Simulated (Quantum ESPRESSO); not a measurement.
# Sn K ELNES/XANES of Ca3SnO (Pm-3m) from DFT, part 2 of 3

What does one-electron theory with a core hole give for the Sn K edge of Ca3SnO (Pm-3m)?

Quantum ESPRESSO 7.5; X-ray absorption near-edge structure, plane-wave PAW LDA, one-electron final states by a Lanczos continued fraction.

So far. Step 2 (The field without a hole): The mesh shows no gap, so the system is treated as a metal and the core electron is put at the Fermi level (neutral cell). Step 3 (Spectrum without a core hole, Sn atom 1): Main maxima below 30 eV (height): 8.2 eV (1.20) and 21.8 eV (1.34). A K edge sees empty p states on the absorber.

## Step 5: The atom with a core hole

Level of this step: all-electron atom with a core hole and its PAW potential, LDA, scalar-relativistic (Quantum ESPRESSO).

The frozen core must hold the hole, so the absorber gets a data set of its own.

Sn.lda-dn-kjpaw-1sch.ld1.in reads:

```
&input
   title='Sn', zed=50., rel=1, iswitch=3, dft='PZ',
   config='1s1 2s2 2p6 3s2 3p6 3d10 4s2 4p6 5s2 5p3 4d10'
/
&inputp
   file_pseudopw='Sn.lda-dn-kjpaw-1sch.UPF', author='',
   lpaw=.true.,
   pseudotype=3,
   lloc=-1,
   rcloc=1.9,
   which_augfun='PSQ',
   rmatch_augfun_nc=.true.,
   nlcc=.true.,
   new_core_ps=.true.,
   rcore=1.2,
   tm=.true.,
   zval=15,
   lgipaw_reconstruction=.true., use_paw_as_gipaw=.true.
/
6
5S  1  0  2.00  0.00  1.80  2.00  0.0
5S  1  0  0.00  3.00  1.80  2.00  0.0
5P  2  1  3.00  0.00  2.00  2.30  0.0
5P  2  1  0.00  6.00  2.00  2.30  0.0
4D  3  2  10.00  0.00  1.30  1.60  0.0
4D  3  2  0.00  4.50  1.30  1.60  0.0
```

Command:

```bash
> ld1.x < Sn.lda-dn-kjpaw-1sch.ld1.in > Sn.lda-dn-kjpaw-1sch.ld1.out
```

The log of the run:

```text
     [... banner and references ...]
PAW data will be used for GIPAW calculation
     --------------------------- All-electron run ----------------------------

     Sn
     scalar relativistic calculation

     atomic number is 50.00
     dft =PZ   lsd =0 sic =0 latt =0  beta=0.20 tr2=1.0E-14
     Exchange-correlation= PZ
                           (   1   1   0   0   0   0   0)
     mesh =1243 r(mesh) = 100.78374 a.u. xmin = -7.00 dx = 0.01250
     1 Ry =  13.60569312 eV, c = 137.03599908

     n l     nl                  e(Ry)          e(Ha)          e(eV)
     1 0     1S 1( 1.00)     -2178.3538     -1089.1769    -29638.0132
     2 0     2S 1( 2.00)      -334.3177      -167.1588     -4548.6235
     2 1     2P 1( 6.00)      -303.5703      -151.7852     -4130.2848
[...]
3 2     3D 1(10.00)       -38.0308       -19.0154      -517.4355
[...]
4 2     4D 1(10.00)        -2.4850        -1.2425       -33.8096

     final scf error:  5.0E-15 reached in  44 iterations

     Etot =  -10190.892875 Ry,   -5095.446438 Ha, -138654.161107 eV

     Ekin =   10562.472968 Ry,    5281.236484 Ha,  143709.765818 eV
     Encl =  -25145.689150 Ry,  -12572.844575 Ha, -342124.529940 eV
     Eh   =    4680.620857 Ry,    2340.310429 Ha,   63683.091009 eV
     Exc  =    -288.297550 Ry,    -144.148775 Ha,   -3922.487994 eV

     normalization and overlap integrals

     s(1S/1S) =  1.000000  <r> =   0.0289  <r2> =    0.0011  r(max) =   0.0188
     s(1S/2S) = -0.013463
     s(1S/3S) = -0.005650
     s(1S/4S) = -0.002550
[...]
s(2S/2S) =  1.000000  <r> =   0.1238  <r2> =    0.0181  r(max) =   0.1054
[...]
s(2P/2P) =  1.000000  <r> =   0.1074  <r2> =    0.0141  r(max) =   0.0832
[...]
Encl =  -25145.689150 Ry,  -12572.844575 Ha, -342124.529940 eV
     Eh   =    4680.620857 Ry,    2340.310429 Ha,   63683.091009 eV
     Exc  =    -288.297550 Ry,    -144.148775 Ha,   -3922.487994 eV

     normalization and overlap integrals

[...]
s(3S/5S) = -0.000336
[...]
s(3P/5P) = -0.000227
     s(3D/3D) =  1.000000  <r> =   0.3054  <r2> =    0.1106  r(max) =   0.2436
     s(3D/4D) = -0.000575
     s(4S/4S) =  1.000000  <r> =   0.7959  <r2> =    0.7170  r(max) =   0.7229
     s(4S/5S) = -0.000211
     s(4P/4P) =  1.000000  <r> =   0.8533  <r2> =    0.8320  r(max) =   0.7599
     s(4P/5P) = -0.000141
     s(5S/5S) =  1.000000  <r> =   2.2326  <r2> =    5.6810  r(max) =   1.8926
     s(5P/5P) =  1.000000  <r> =   2.9023  <r2> =    9.8115  r(max) =   2.3408
     s(4D/4D) =  1.000000  <r> =   1.0300  <r2> =    1.2551  r(max) =   0.8504

     ------------------------ End of All-electron run ------------------------

     ---------------------- Testing the pseudopotential ----------------------

     Sn
     scalar relativistic calculation

     atomic number is 50.00   valence charge is 15.00
     dft = SLA  PZ   NOGX NOGC   lsd =0 sic =0 latt =0  beta=0.20 tr2=1.0E-14
     mesh =1243 r(mesh) = 100.78374 xmin = -7.00 dx = 0.01250

     n l     nl             e AE (Ry)        e PS (Ry)    De AE-PS (Ry)
     1 0     5S   1( 2.00)       -0.94713       -0.94713        0.00000
     2 1     5P   1( 3.00)       -0.36885       -0.36886        0.00000
     3 2     4D   1(10.00)       -2.48496       -2.48496        0.00000

     eps = 5.3E-15  iter =  3

     Etot =  -10190.892875 Ry,   -5095.446438 Ha, -138654.161107 eV
     Etotps =  -423.811402 Ry,    -211.905701 Ha,   -5766.247881 eV

     Ekin =     296.539723 Ry,     148.269862 Ha,    4034.628475 eV
     Encl =    -572.611841 Ry,    -286.305921 Ha,   -7790.780992 eV
     Ehrt =     140.558260 Ry,      70.279130 Ha,    1912.392556 eV
     Ecxc =    -288.297545 Ry,    -144.148772 Ha,   -3922.487920 eV
     (Ecc =     -23.285519 Ry,     -11.642759 Ha,    -316.815620 eV)

     ---------------------- End of pseudopotential test ----------------------
```

Elapsed: 0.8 s, on 1 MPI rank of Arm Neoverse V2, shared host; peak memory 0.13 GiB.

Removing the core electron and adding it to the valence shell costs the free atom 29290.9 eV.

## Step 6: Supercell with XCH, Sn atom 1

The holes are 6.8 Å apart. The excited electron is kept in the cell, where it fills the lowest empty states and screens the hole.

scf.in reads:

```
&control
   calculation='scf', prefix='x', pseudo_dir='../pp', outdir='tmp', tprnfor=.true.
/
&system
   ibrav=0, nat=10, ntyp=4, nbnd=63
   ecutwfc=47, ecutrho=360
   occupations='smearing', smearing='mv', degauss=0.015
/
&electrons
   conv_thr=1.0e-07, electron_maxstep=120
   mixing_beta=0.5
/
ATOMIC_SPECIES
Sn0 1.0 Sn.lda-dn-kjpaw-1sch.UPF
Sn 1.0 Sn.lda-dn-kjpaw.UPF
Ca 1.0 Ca.lda-spn-kjpaw.UPF
O 1.0 O.lda-n-kjpaw.UPF
CELL_PARAMETERS angstrom
  4.83400000 0.00000000 4.83400000
  0.00000000 4.83400000 4.83400000
  0.00000000 -4.83400000 4.83400000
ATOMIC_POSITIONS crystal
Sn0  0.00000000 0.00000000 0.00000000
Sn   0.00000000 0.50000000 0.50000000
Ca   0.50000000 0.00000000 0.50000000
Ca   0.50000000 0.50000000 0.00000000
Ca   0.50000000 0.00000000 0.00000000
Ca   0.50000000 0.50000000 0.50000000
Ca   0.00000000 0.50000000 0.00000000
Ca   0.00000000 0.00000000 0.50000000
O    0.50000000 0.25000000 0.75000000
O    0.50000000 0.75000000 0.25000000
K_POINTS automatic
5 5 5 0 0 0
```

Command:

```bash
> OMP_NUM_THREADS=1 mpirun --oversubscribe --bind-to none -np 4 pw.x -nk 4 -in scf.in > scf.out
```

The log of the run:

```text
     [... banner and references ...]
[banner, memory and clock lines left out]
using ibrav=0 with symmetry is DISCOURAGED, use correct ibrav instead

     G-vector sticks info

     bravais-lattice index     =            0
     lattice parameter (alat)  =      12.9188  a.u.
     unit-cell volume          =    1524.5671 (a.u.)^3
     number of atoms/cell      =           10
     number of atomic types    =            4
     number of electrons       =       101.00
     number of Kohn-Sham states=           63
     kinetic-energy cutoff     =      47.0000  Ry
     charge density cutoff     =     360.0000  Ry
     scf convergence threshold =      1.0E-07
     mixing beta               =       0.5000
     number of iterations used =            8  plain     mixing
     Exchange-correlation= SLA  PZ   NOGX NOGC
                           (   1   1   0   0   0   0   0)

     celldm(1)=  12.918751  celldm(2)=   0.000000  celldm(3)=   0.000000
     celldm(4)=   0.000000  celldm(5)=   0.000000  celldm(6)=   0.000000

     crystal axes: (cart. coord. in units of alat)
               a(1) = (   0.707107   0.000000   0.707107 )
               a(2) = (   0.000000   0.707107   0.707107 )
               a(3) = (   0.000000  -0.707107   0.707107 )

     reciprocal axes: (cart. coord. in units 2 pi/alat)
               b(1) = (  1.414214  0.000000 -0.000000 )
               b(2) = ( -0.707107  0.707107  0.707107 )
               b(3) = ( -0.707107 -0.707107  0.707107 )

     PseudoPot. #1 for Sn:     Pseudo is Projector augmented-wave + core cor, Zval = 15.0

     PseudoPot. #2 for Sn:     Pseudo is Projector augmented-wave + core cor, Zval = 14.0

[...]
End of self-consistent calculation

          k = 0.0000 0.0000 0.0000 (  8363 PWs)   bands (ev):

   -31.6342 -31.5728 -31.5728 -31.5728 -31.5441 -31.5441 -19.4021 -19.4021
   -19.4021 -19.3938 -19.3938 -13.6925 -13.1103 -13.1103 -13.1103 -13.0408
   -13.0408 -13.0408 -12.8454 -12.8454 -12.8454 -12.7117 -12.7117 -12.7117
   -12.7112 -12.7112 -12.7112 -12.7024 -12.7024 -11.0476 -11.0476 -11.0476
   -11.0354 -11.0354  -9.2657  -8.3073   0.0300   2.2643   3.9154   3.9154
     3.9154   5.1050   5.1050   5.1050   7.0074   7.0074   7.0074   8.9461
     8.9461   8.9461   9.1169   9.1169   9.8710   9.8710   9.8710  10.1606
    10.1606  10.1606  10.5402  11.8405  11.8405  11.8406  12.6323

     [... bands of 9 further k-points ...]

     the Fermi energy is    10.0061 ev

!    total energy              =   -1719.07029956 Ry
     total all-electron energy =    -30980.757681 Ry
     estimated scf accuracy    <       0.00000007 Ry
     smearing contrib. (-TS)   =      -0.00112283 Ry
     internal energy E=F+TS    =   -1719.06917672 Ry

     The total energy is F=E-TS. E is the sum of the following terms:
     one-electron contribution =    -301.40193441 Ry
     hartree contribution      =     199.13342660 Ry
     xc contribution           =    -183.67837674 Ry
     ewald contribution        =    -565.01539909 Ry
     one-center paw contrib.   =    -868.10689309 Ry

     convergence has been achieved in  12 iterations

     Forces acting on atoms (cartesian axes, Ry/au):

     atom    1 type  1   force =    -0.00000000    0.00000000    0.00000000
     atom    2 type  2   force =     0.00000000    0.00000000    0.00000000
     atom    3 type  3   force =     0.00000000   -0.00000000   -0.00000000
[...]
atom    9 type  4   force =    -0.00000000   -0.00000000    0.00000000
     atom   10 type  4   force =     0.00000000    0.00000000   -0.00000000

     Total force =     0.000000     Total SCF correction =     0.000000

     XML data file, charge density, pseudopotentials, collected wavefunctions
```

Wall time 72 s (4 MPI ranks); peak memory 0.35 GiB.

Energy with the hole: -421514.682 eV, cores included.

[end of part 2 of 3]

[Banner, clock and machine lines of the logs are left out without a mark of their own.]

[Logs are printed without paths, hosts, clocks, repeated set-up lines and the standing remarks that a program may print on its own settings, such as how far it seeks lower states.]

[Hosts, paths, dates, database ids (printed as entryN), source tags and the programs' standing remarks are cut or masked in the printed files.]

[Lists of maxima count a maximum above −3 eV only where it reaches 4 % of the highest in the window and stands out from its surroundings by 2 % of it (1.5 % where it reaches 55 %); shoulders and weaker maxima are passed over, and of the rest the first, up to two pre-edge ones and the few strongest are named.]
